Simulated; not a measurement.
# Lattice dynamics of K (Im-3m, 1 atom in the cell), part 2 of 2

Task: relax K (Im-3m, 1 atom in the cell), then find its harmonic phonons.

DFT PBEsol, scalar-relativistic, plane waves, PAW; PAW set soft_1.

So far. Step 3 (Tight relaxation): The forces vanish by symmetry and the pressure is 0.000 GPa, within the tolerances set. The cell now holds 70.85 Å³/atom. The relaxed cell has a = 5.213 Å (conventional setting).

The database entry behind the starting cell lists a temperature near 5 K, so it need not match the best structure at ambient conditions.

## (4) The dispersion

Stability and thermal properties need the whole zone. Linear response on a 4×4×4 q mesh gives force constants as far as a supercell of that size would.

The input, input.yaml:

```yaml
crystal:
  lattice:
    - [-2.6066636516, 2.6066636516, 2.6066636516]
    - [2.6066636516, -2.6066636516, 2.6066636516]
    - [2.6066636516, 2.6066636516, -2.6066636516]
  atoms:
    - { symbol: K, position: [0.0, 0.0, 0.0] }
kpoints:
  mp_grid: { grid: [16, 16, 16] }
hamiltonian:
  xc: pbesol
  pseudopotentials: { kind: paw, paw: { folder: soft_1 }, xc_functional: pbe }
scf:
  occupations: { method: methfessel_paxton, width: 0.2 }
output:
  eigenvalues: true
phonons:
  method: dfpt
  qmesh: [4, 4, 4]
  temperatures: { t_max: 1000, t_step: 50 }
  qpath:
    path:
      - [[0.0, 0.0, 0.0], [0.5, -0.5, 0.5], [0.0, 0.0, 0.5], [0.0, 0.0, 0.0], [0.25, 0.25, 0.25], [0.5, -0.5, 0.5]]
      - [[0.25, 0.25, 0.25], [0.0, 0.0, 0.5]]
    npoints: 10
```

Run with:

```bash
dft run input.yaml --threads 4 --pin off --max-ram 7168MiB --backend cpu --events-out ev --progress --plain --runs-dir out
```

Numbers of over 12 decimals in the logs are rounded to 6 here.

The log of the run:

```text
[...]
Crystal: 1 atoms, lattice volume = 70.846 Å³
Basis set: ecut = 420 eV, 1409 PW (Γ), exchange–correlation on 64×64×64 points (8 copies of the dense FFT grid, shifted against one another)
Bands: 9, of which v1, the nominal top of the filled ones, is band 5 counted from 1 (4 counted from 0)
Symmetry: 48 space group operations
k-points: 145 of 4096
[...]
SCF iter   1: F=—  HF=-1516.038080 eV  |F-HF|=—  |Δ(HF+E_count)|=         —  Δρ=4.20e-3  dr2=2.50e-2  ethr=3.10e-3  ⟨swp⟩=5.0  Hψ=9190  notcnv=0
[...]
SCF iter   8: F=-1516.029155 eV  HF=-1516.029155 eV  |F-HF|=1.34e-11  |Δ(HF+E_count)|=  8.51e-10  S|Δr|=    0.00e0  Δρ=9.77e-8  dr2=6.55e-12  ethr=1.00e-12  ⟨swp⟩=4.1  Hψ=5612  notcnv=0
SCF 1 converged in 8 iterations: F = -1516.029155 eV  dr2 = 6.55e-12
[...]
NSCF: frozen V_eff on 145 k-points
[...]
DFPT response loops at q = (0, 0, 0) (fractional): preconditioner auto → Kerker (q_TF=auto, 1.934 Å⁻¹) (partly filled bands, converged f_vac=0.000); β = 1.00, the filter's whole step (`scf.mixing.beta` (0.50) is not read by the response loops under this deck's `scf.mixing.preconditioner`; to damp them name `kerker` or `kerker_dos`, under which they read `scf.mixing.beta`, and type it under 1.00, their step now; both keys bind the ground state too); Broyden in place of MSR1
[...]
SCF converged after 8 iterations
[...]
Free energy (F): -1516.029155 eV
[...]
Internal energy: -1516.029543 eV  (E = F + TS)
E sigma→0 (E₀):  -1516.029252 eV
Entropy (-TS):   0.000388 eV (0.388 meV/atom)
Fermi energy:    1.869252 eV
[...]
--- Band table (eV; the first three rows and the last of 145) ---
[...]
--- Phonons (Γ-DFPT): 1 representative perturbation + reference (Σ response iterations 3) ---
  ASR residual: 4.781e-5 → 0.000e0 eV/Å²; symmetrization residual: 2.274e-13 eV/Å²
  ASR residual per site (eV/Å²): 4.78e-5
  Γ frequencies (cm⁻¹): 0.00 0.00 0.00
--- Phonons (arbitrary-q DFPT): 8 irreducible q on the 4×4×4 mesh ---
  q = [0.0000, 0.0000, 0.0000] (star 1, of the zone-centre solve; hermiticity 2.98e-10, symmetrization 4.76e-9): -0.00 -0.00 -0.00
  q = [0.0000, 0.0000, 0.2500] (star 12, 2 solved perturbations in 3336 linear systems a pass and spin channel, the states on 2176 of 4096 k-point pairs; hermiticity 2.19e-12, symmetrization 3.89e-12): 12.22 35.95 55.83
[...]
q = [0.2500, 0.2500, 0.2500] (star 2, 1 solved perturbation on 589 of 4096 k-point pairs; hermiticity 6.19e-13, symmetrization 2.83e-12): 59.95 59.95 59.95
[...]
sum rule: each row above includes the acoustic sum rule's correction from the zone centre's row sums; it moved no ω² by more than (0.58 cm⁻¹)²
  mesh force constants: q→R imaginary residual 0.00e0; ASR residual 4.781e-5 → 0.000e0 eV/Å²; symmetrization residual 3.886e-16 eV/Å²
  interpolated dispersion: 62 rows × 3 modes
  density of states and harmonic sums: on the 20×20×20 q-mesh, interpolated from the force constants of a 4×4×4 supercell (no non-analytic term)
  largest difference from the sums on the solved wave vectors: F 9.31e-3 eV, S 1.33e-5 and C_V 4.01e-6 eV/K
  zero-point energy: 0.009605 eV/cell   skipped modes (ω ≤ 0): 3   left out of the sums: 1.25e-4 of the cell's modes: C_V's classical limit lies that fraction below 3 k_B per atom; for a crystal, a wire or a layer, F and S can be off by more, and a phonons.interpolated_qmesh denser along its periods is the remedy for the sampling
```

It took 2.7 min on 4 threads of Arm Neoverse V2, shared host; peak memory 4 GiB.

In the SCF lines HF is the Harris–Foulkes energy and dr2 the Hartree energy of the density residual, in eV; the loop may stop once dr2 is under the threshold and the program's other checks hold. Hψ counts applications of the Hamiltonian.

This step gave:

| Quantity | Value |
| --- | --- |
| sum-rule residual before enforcement | 4.78e-5 eV/Å² |
| lowest frequency on the path | 0 cm⁻¹ |
| highest frequency on the path or at a solved wavevector | 79.1 cm⁻¹ |
| mean frequency | 51.7 cm⁻¹ |
| Debye temperature (second moment) | 102 K |
| logarithmic mean frequency | 47.5 cm⁻¹ |
| lowest mode on the q mesh (acoustic modes at Γ apart) | 12.22 cm⁻¹ |
| zero-point energy per atom | 9.61 meV |
| heat capacity at 300 K | 24.80 J/(mol atoms K) |
| vibrational entropy at 300 K | 61.91 J/(mol atoms K) |

Frequencies (cm⁻¹) solved at each irreducible wavevector; negative means imaginary. Frequencies by wavevector, by row:

| q in reciprocal lattice units | star | mode 1 | mode 2 | mode 3 |
| --- | --- | --- | --- | --- |
| 0 0 0 | 1 | 0 | 0 | 0 |
| 0 0 0.25 | 12 | 12.2 | 36 | 55.8 |
| 0 0 -0.5 | 6 | 16.9 | 50.9 | 79.1 |
| 0 0.25 0.25 | 24 | 31.1 | 56.2 | 73 |
| 0.25 0.25 0.25 | 2 | 60 | 60 | 60 |
| 0.25 0.25 -0.25 | 6 | 52 | 52 | 55.5 |
| 0.25 -0.5 -0.5 | 12 | 51.7 | 64.1 | 76.8 |
| -0.5 -0.5 -0.5 | 1 | 74.9 | 74.9 | 74.9 |

Interpolated from a 4×4×4 q mesh. Phonon branches along the path, in cm⁻¹:

| point | branch 1 | branch 2 | branch 3 |
| --- | --- | --- | --- |
| Γ | 0 | 0 | 0 |
| halfway | 52 | 52 | 56 |
| H | 75 | 75 | 75 |
| halfway | 52 | 64 | 77 |
| N | 17 | 51 | 79 |
| halfway | 12 | 36 | 56 |
| Γ | 0 | 0 | 0 |
| halfway | 32 | 32 | 64 |
| P | 60 | 60 | 60 |
| halfway | 40 | 72 | 72 |
| H | 75 | 75 | 75 |
| jump to P | 60 | 60 | 60 |
| halfway | 36 | 56 | 75 |
| N | 17 | 51 | 79 |

The phonon branches as a text plot (rows in cm⁻¹):

```
     77 |               *******                               ***
     74 |          *****       *                      *****  *
     71 |         *   **        *           ***     **      *
     68 |        *      *                      *  **    *
     64 |              * *                 *     *         *
     61 |       *         *                     *      *   *
     58 |               *                                   **
     54 |     **           *     *        *    *           *  *
     51 |     **         *  ***               *  *    *        **
     48 |    *                 *  *                         *
     44 |    *            *     *        *   *
     41 |                                         *  *       *
     38 |   *                               *
     35 |                        * *               **
     31 |   *                     *     *  *                  *
     28 |  *               *
     25 |                           *     *
     21 |  *                       *                           *
     18 |                   ***          *                      *
     15 | *                    **   *  *
     12 | *                      **  *  *
      8 |                          * *
      5 |                           *  *
      2 |*                           **
         Γ           H       N        Γ         P        H|P    N
```

Tetrahedra on a 20×20×20 mesh, mean over bins of 1 cm-1. Interpolated from a 4×4×4 q mesh. The phonon density of states by wavenumber; read off at these points:

wavenumber (cm⁻¹), phonon density of states (1/cm⁻¹/cell) and a bar:
```
      0.5      0.000 
      3.5      0.000 
      5.5      0.001 
      8.5      0.003 #
     11.5      0.006 #
     14.5      0.010 ##
     16.5      0.015 ###
     19.5      0.024 #####
     22.5      0.029 ######
     25.5      0.034 ########
     27.5      0.038 ########
     30.5      0.045 ##########
     33.5      0.053 ############
     35.5      0.042 #########
     38.5      0.036 ########
     41.5      0.035 ########
     44.5      0.037 ########
     46.5      0.039 #########
     49.5      0.046 ##########
     51.5      0.059 #############
     52.5      0.058 #############
     54.5      0.055 ############
     57.5      0.053 ############
     60.5      0.048 ###########
     63.5      0.044 ##########
     65.5      0.045 ##########
     68.5      0.049 ###########
     71.5      0.074 #################
     74.5      0.134 ##############################
     76.5      0.063 ##############
     79.5      0.000
```

Second derivatives of the energy by pair, one row for each kind of neighbour of each atom listed. Each entry sums the pair over the periodic images of the supercell that the q mesh stands for, and in a polar crystal it holds the long-range dipole part too. Force constants by pair, by row:

```csv
atom,neighbour,distance (Å),third of the trace (eV/Å²),along the pair's line (eV/Å²)
K1,itself,0,0.4327,–
K1,K,4.515,-0.0491,-0.1589
K1,K,5.213,-0.0095,-0.022
K1,K,7.373,0.0024,0.006
```

Harmonic thermodynamic functions per atom, from the density of states. Interpolated from a 4×4×4 q mesh. Thermodynamic functions, by row:

```csv
T (K),F_vib (meV/atom),S (J/mol-atom/K),C_V (J/mol-atom/K)
0,9.61,0,0
50,5.35,19.54,20.52
100,-9.17,35.07,23.7
200,-55.18,51.88,24.62
300,-114.5,61.91,24.8
400,-182.5,69.05,24.86
500,-257.1,74.6,24.89
600,-336.8,79.14,24.9
700,-420.9,82.98,24.91
800,-508.6,86.31,24.92
900,-599.6,89.24,24.92
1000,-693.5,91.87,24.93
```

Harmonic mean-square displacement, third of the trace. Interpolated from a 4×4×4 q mesh. Mean square displacements, by row:

```
T (K)  K1 U_eq (Å²)
    0       0.01024
  100       0.05085
  300        0.1498
  600        0.2992
```

Symmetry leaves 8 wavevectors to solve. The lowest mode among them, the acoustic zeros apart, lies at q = (0, 0, 0.25) and is real, 12.2 cm⁻¹.

## (5) Results

```
space group after relaxation (within 0.01 Å)            : Im-3m
volume per atom                                         : 70.8 Å³
electronic character                                    : no gap on this mesh
lowest mode on the q mesh (acoustic modes at Γ apart)   : 12.2 cm⁻¹
highest frequency on the path or at a solved wavevector : 79.1 cm⁻¹
zero-point energy per atom                              : 9.61 meV
heat capacity at 300 K                                  : 24.8 J/(mol atoms K)
vibrational entropy at 300 K                            : 61.9 J/(mol atoms K)
Debye temperature (second moment)                       : 102 K
imaginary modes on the 4×4×4 q mesh                     : none
```

What this shows: The structure is a minimum as far as tested: no mode is imaginary at the 8 irreducible wavevectors of the 4×4×4 mesh, and the softest away from the acoustic zeros lies at 12 cm⁻¹. With no gap, or one that is small against the smearing, the frequencies hang on the k mesh and the smearing, most of all near Kohn anomalies. The PAW files were made for PBE and serve the other functionals too. These are harmonic frequencies at zero temperature: anharmonic shifts, linewidths and thermal expansion are left out.

[Logs are printed without paths, hosts, clocks, repeated set-up lines and the standing remarks that a program may print on its own settings, such as how far it seeks lower states.]

[Hosts, paths, dates, database ids (printed as entryN), source tags and the programs' standing remarks are cut or masked in the printed files.]
